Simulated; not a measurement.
# The substitutional impurity Pt_Ga in GaN (P6_3mc) at charge 0, part 2 of 2

Aim: the structure, spin and electronic states of Pt_Ga in GaN (P6_3mc) with charge 0. The model is a cell of 72 host atoms with 1 Ga taken out and 1 Pt put in.

Plane-wave PAW DFT, r2SCAN; relaxation and single points of a defect supercell.

So far: The starting structure; Geometry, r2SCAN.

## Step 3: Levels and charges at this geometry

Level of this step: plane-wave PAW DFT, r2SCAN; single point of a neutral defect supercell on the structure relaxed with r2SCAN; PAW set soft_1.

Defect states can disperse in a cell of this size, so the energy is taken again at a 2×2×2 shifted mesh, on the relaxed structure. This run also reports how far each state near the gap is spread, and the spin density at the nuclei.

The sampling is now a 2×2×2 shifted mesh.

Input file q0_M1.point/input.yaml:

```yaml
crystal:
  checkpoint: "../q0_M1.relax.run"
  host: checkpoint
basis:
  ecutwfc: 500
  xc_grid: 2
hamiltonian:
  xc: r2scan
  pseudopotentials: { kind: paw, paw: { folder: soft_1 } }
kpoints:
  mp_grid: { grid: [2, 2, 2], shift: [0.5, 0.5, 0.5] }
magnetization:
  spin_polarized: true
  initial_magnetization: 1
  spin_locking: { lock_magnetization: hard }
scf:
  occupations: { method: fermi_dirac, width: 0.01 }
  max_iter: 60
output:
  forces: true
  eigenvalues: true
  charged_corrections:
    epsilon: [5.83, 5.83, 6.02]
    static_epsilon: [10.1, 10.1, 11.19]
    defect_position: [0.444444, 0.555556, 0.499553]
  eigenstates: { localisation: true }
  populations: true
  efg: {}
checkpoint:
  read: "../q0_M1.relax.run"
  write: "../q0_M1.point.run"
  compress: false
  write_wavefunctions: false
  write_every: 100000
```

Command:

```console
$ dft run input.yaml --threads 4 --pin off --max-ram 15073MiB --backend cpu --events-out ev --progress --plain --runs-dir out
```

Numbers of over 12 decimals in the logs are rounded to 6 here.

What it wrote:

```text
[...]
crystal.checkpoint: the structure is that of <dir>, a `relax` run, at its step 6: its result, under r2scan at a charge of 0 e; 72 atoms read, 0 with a starting moment; crystal.structure_sha256 for this input is
Pt: output.efg is read without spin–orbit coupling, which moves field gradients at and beside such atoms by some per cent and up to a factor of two; PAW files take it under magnetization.noncollinear and magnetization.spin_orbit
[...]
Crystal: 72 atoms, lattice volume = 818.845 Å³
Basis set: ecut = 500 eV, 20899 PW (Γ), exchange–correlation on 144×144×160 points (8 copies of the dense FFT grid, shifted against one another)
Bands: 399, of which v1, the nominal top of the filled ones, is band 327 counted from 1 (326 counted from 0)
Symmetry: 1 space group operations
[...]
k-points: 4 of 8 (time reversal used)
[...]
Stability of the state it starts from, as read at its close in the collinear treatment: not read, because the mixer in use, unlike msr1, does not test its closes by its own steps (another_mixer); its run was given moments
Starting moments: Σ|m| = 1 μB on 72 of 72 sites; this step starts from the density that it was given
[...]
SCF iter  10: F=-159092.062371 eV  HF=-159092.062371 eV  |F-HF|=3.92e-8  |Δ(HF+E_count)|=   3.09e-8  Δρ=1.73e-6 (↑1.73e-6 ↓1.72e-6)  dr2=4.74e-8  dr2_τ=5.10e-10  dr2_m=1.01e-9  M=1.000 μB ∫|m|=2.399 μB  ethr=1.53e-11  ⟨swp⟩=3.0  Hψ=8448  notcnv=0
SCF 1 converged in 10 iterations: F = -159092.062371 eV  dr2 = 4.74e-8
[...]
this state was not tested for a lower state beside it, because the mixer in use, unlike msr1, does not test its closes by its own steps (another_mixer; see scf.mixing.algorithm and scf.lower_state_search)
SCF converged after 10 iterations
Magnetization: 1.0000 μB (327.0000 up, 326.0000 down)
Absolute magnetization: 2.4457 μB (∫|ρ↑−ρ↓|, with the PAW one-centre terms)
[...]
Per-site moments (μB) at R_I (Å): [(5.544143502052244e-5, 0.801095), (0.00301098, 0.793888), (0.000804505, 0.800824), [... 69 left out ...]
Free energy (F): -159092.062371 eV
[...]
Internal energy: -159092.062371 eV  (E = F + TS)
E sigma→0 (E₀):  -159092.062371 eV
Fermi energy:    11.024322 (↑ 11.023791, ↓ 11.028568) eV
[...]
--- Forces (eV/Å), atoms counted from 1 ---
  atom   1  Ga    -0.00713764     0.00315497     0.00632480
  atom   2  Ga     0.06287047     0.01709611     0.04383880
  [... 7 atoms left out ...]
  atom  10  Ga    -0.01065426    -0.01354359     0.01074150
  atom  11  N     -0.04993679    -0.04474568    -0.02586660
  [... 14 atoms left out ...]
  atom  26  Ga     0.00997231     0.01759571     0.00891290
  [... 7 atoms left out ...]
  atom  34  Pt     0.01655843    -0.00694059     0.01467187
  atom  35  N      0.04024367    -0.02144094    -0.01072134
  [... 4 atoms left out ...]
  atom  40  N     -0.01029503     0.00638252     0.03712718
  [... 2 atoms left out ...]
  atom  43  N      0.01094257     0.06134199    -0.02133458
  [... 14 atoms left out ...]
  atom  58  Ga    -0.00551455    -0.02437490     0.00565333
  [... 7 atoms left out ...]
  atom  66  Ga     0.01917125    -0.06801040     0.04466827
  [... 6 atoms left out ...]
  max |Σ_I F_I| component: 1.97e-3 eV/Å
--- PAW observables at the nuclei: V_zz in 10²¹ V/m², potentials from the cell's mean, atoms counted from 1 ---
  [... 2 lines on atoms farther from the defect left out ...]
  atom   2  Ga V_zz =    -1.302574   η = 0.2727   by run symmetry: allowed
            electrostatic potential = -4135.558292 V   contact ρ = 191345.028318 e/Å³   contact ρ_s (e/Å³): all electrons -0.054268, valence -0.057287
  [... 14 lines on atoms farther from the defect left out ...]
  atom  10  Ga V_zz =    -1.314835   η = 0.1621   by run symmetry: allowed
[...]
atom  11  N  V_zz =    +2.404654   η = 0.1225   by run symmetry: allowed
[...]
atom  26  Ga V_zz =    -1.422598   η = 0.2482   by run symmetry: allowed
[...]
atom  34  Pt V_zz =    +5.012050   η = 0.1196   by run symmetry: allowed
[...]
atom  35  N  V_zz =    +2.512078   η = 0.1375   by run symmetry: allowed
[...]
atom  40  N  V_zz =    +2.193636   η = 0.0630   by run symmetry: allowed
[...]
atom  43  N  V_zz =    +2.405698   η = 0.1220   by run symmetry: allowed
[...]
atom  58  Ga V_zz =    -1.434337   η = 0.2767   by run symmetry: allowed
[...]
atom  66  Ga V_zz =    -1.290578   η = 0.2974   by run symmetry: allowed
[...]
--- Band table (eV; the first three rows and the last of 8) ---
[...]
[... further k-points left out ...]
--- Löwdin populations: 72 sites ---
  site symbol       q [e]    m [muB]
     0     Ga     12.1482     0.0005
     1     Ga     12.1704     0.0029
  [... 7 atoms left out ...]
     9     Ga     12.1699     0.0022
    10      N      5.7881     0.2543
  [... 14 atoms left out ...]
    25     Ga     12.1721     0.0042
  [... 7 atoms left out ...]
    33     Pt     16.9409     0.4403
    34      N      5.7838     0.2166
  [... 4 atoms left out ...]
    39      N      5.7944    -0.2781
  [... 2 atoms left out ...]
    42      N      5.7882     0.2557
  [... 14 atoms left out ...]
    57     Ga     12.1721     0.0042
  [... 7 atoms left out ...]
    65     Ga     12.1702     0.0028
  [... 6 atoms left out ...]
  spilling = 0.001894 (of n_electrons = 653.000000)
```

The job ended after 5.1 min (4 threads of Intel Xeon Platinum 8259CL at 2.50GHz (Skylake/Cascade Lake), shared host; peak memory 8.2 GiB; 19 min of CPU time).

Under r2SCAN at a 2×2×2 shifted mesh the largest force component on this structure is 0.07 eV/Å.

From eigenstates.tsv, first k-point; energies on the run's zero. The participation number counts the atoms that a state is spread over, of 72; bands count from 0.

| spin | band | energy (eV) | occupation | participation | largest share on | share |
| --- | --- | --- | --- | --- | --- | --- |
| down | 320 | 9.042 | 1.00 | 43.8 | N27 | 0.04 |
| down | 321 | 9.201 | 1.00 | 42.0 | Pt34 | 0.07 |
| down | 322 | 9.277 | 1.00 | 44.5 | N71 | 0.04 |
| down | 323 | 9.479 | 1.00 | 7.4 | Pt34 | 0.34 |
| down | 324 | 9.603 | 1.00 | 6.5 | Pt34 | 0.36 |
| down | 325 | 10.637 | 1.00 | 4.5 | Pt34 | 0.41 |
| down | 326 | 11.419 | 0.00 | 3.9 | Pt34 | 0.47 |
| down | 327 | 11.564 | 0.00 | 4.1 | Pt34 | 0.45 |
| down | 328 | 13.542 | 0.00 | 69.0 | N72 | 0.02 |
| down | 329 | 14.329 | 0.00 | 60.1 | N3 | 0.03 |
| down | 330 | 14.361 | 0.00 | 60.1 | N48 | 0.03 |
| up | 321 | 9.185 | 1.00 | 36.5 | Pt34 | 0.10 |
| up | 322 | 9.252 | 1.00 | 41.2 | Pt34 | 0.06 |
| up | 323 | 9.376 | 1.00 | 11.3 | Pt34 | 0.26 |
| up | 324 | 9.494 | 1.00 | 8.4 | Pt34 | 0.31 |
| up | 325 | 10.348 | 1.00 | 4.7 | Pt34 | 0.40 |
| up | 326 | 10.544 | 1.00 | 5.1 | Pt34 | 0.38 |
| up | 327 | 11.419 | 0.00 | 4.1 | Pt34 | 0.45 |
| up | 328 | 13.506 | 0.00 | 68.6 | N40 | 0.02 |
| up | 329 | 14.265 | 0.00 | 57.5 | Pt34 | 0.04 |
| up | 330 | 14.340 | 0.00 | 59.9 | N19 | 0.03 |
| up | 331 | 14.674 | 0.00 | 67.4 | Ga50 | 0.02 |

Under r2SCAN at the first k-point of a 2×2×2 shifted mesh, the highest filled state is spin down, spread over 4 of 72 atoms, and the lowest empty one, 0.78 eV above it, is spin up, spread over 4 of 72 atoms.

Valence electrons by atom (Löwdin), nearest atoms first, with the excess over far atoms of the same element, which can also hold differences between inequivalent host sites (the log counts sites from 0):

| atom | distance from the centre (Å) | electrons | excess |
| --- | --- | --- | --- |
| Pt34 | 0.03 | 16.941 | - |
| N11 | 2.09 | 5.788 | -0.032 |
| N43 | 2.09 | 5.788 | -0.032 |
| N35 | 2.10 | 5.784 | -0.037 |
| N40 | 2.12 | 5.794 | -0.026 |
| Ga2 | 3.20 | 12.170 | 0.022 |
| Ga58 | 3.20 | 12.172 | 0.024 |
| Ga10 | 3.20 | 12.170 | 0.022 |

The largest moments in the atoms' spheres: Pt34 0.33, N40 -0.17, N43 0.17, N11 0.17, N35 0.14, N59 0.03 μB.

From the caveats of place-levels on the r2SCAN run of this state at a 2×2×2 shifted mesh, each cut to its opening words:

- charge 0 (1 μB): flagged: stability check not made

## Step 4: Summary of results

```
charge                                                                 : 0
total moment                                                           : 1.00 μB, locked in the input
energy gained in the first finished relaxation of this state as set up : 2.48 eV, from the randomly displaced start
largest displacement from the ideal sites                              : 0.17 Å
neighbours of Pt34                                                     : N 2.08, N 2.10, N 2.10, N 2.13, Ga 3.18, Ga 3.18, Ga 3.20, Ga 3.20, Ga 3.20, Ga 3.20, Ga 3.21, Ga 3.21, Ga 3.22, Ga 3.22 Å
move of Pt34 off its site                                              : 0.03 Å
highest filled state at the first k-point                              : spin down, spread over 4 of 72 atoms
lowest empty state at the first k-point                                : 0.78 eV above it, spin up, spread over 4 of 72 atoms
largest moment in an atom's sphere                                     : 0.33 μB on Pt34
```

What this shows: At charge 0 the cell relaxes by 2.48 eV from its start (a figure that depends in part on that start) in its first finished relaxation; after the last one (r2SCAN) atoms stand up to 0.17 Å from the ideal sites; at the first k-point the highest filled state is spread over 4 of 72 atoms and the lowest empty one lies 0.78 eV above it. place-levels (r2SCAN) holds charge 0 at 1 μB, and puts (+1/0) at 0.90 eV and (0/−1) at 1.73 eV above the valence top, with a gap of 2.35 eV. The energy fell by 2.477 eV from the randomly displaced start; against the sites as typed, N40 ends farthest off, by 0.17 Å, once the mean shift is taken out. What this leaves open: r2SCAN makes the gap too small and tends to spread out bound carriers; spin–orbit coupling, which can matter with heavy atoms, is left out.

[Logs are printed without paths, hosts, clocks, repeated set-up lines and the standing remarks that a program may print on its own settings, such as how far it seeks lower states.]

[Hosts, paths, dates, database ids (printed as entryN), source tags and the programs' standing remarks are cut or masked in the printed files.]

[A defect's name tells the site on which it was built; relaxed atoms can leave that site.]

[For some hosts the program warned that the k-mesh of the response run may be too coarse for force constants and the static dielectric constant; such warnings are not shown here.]
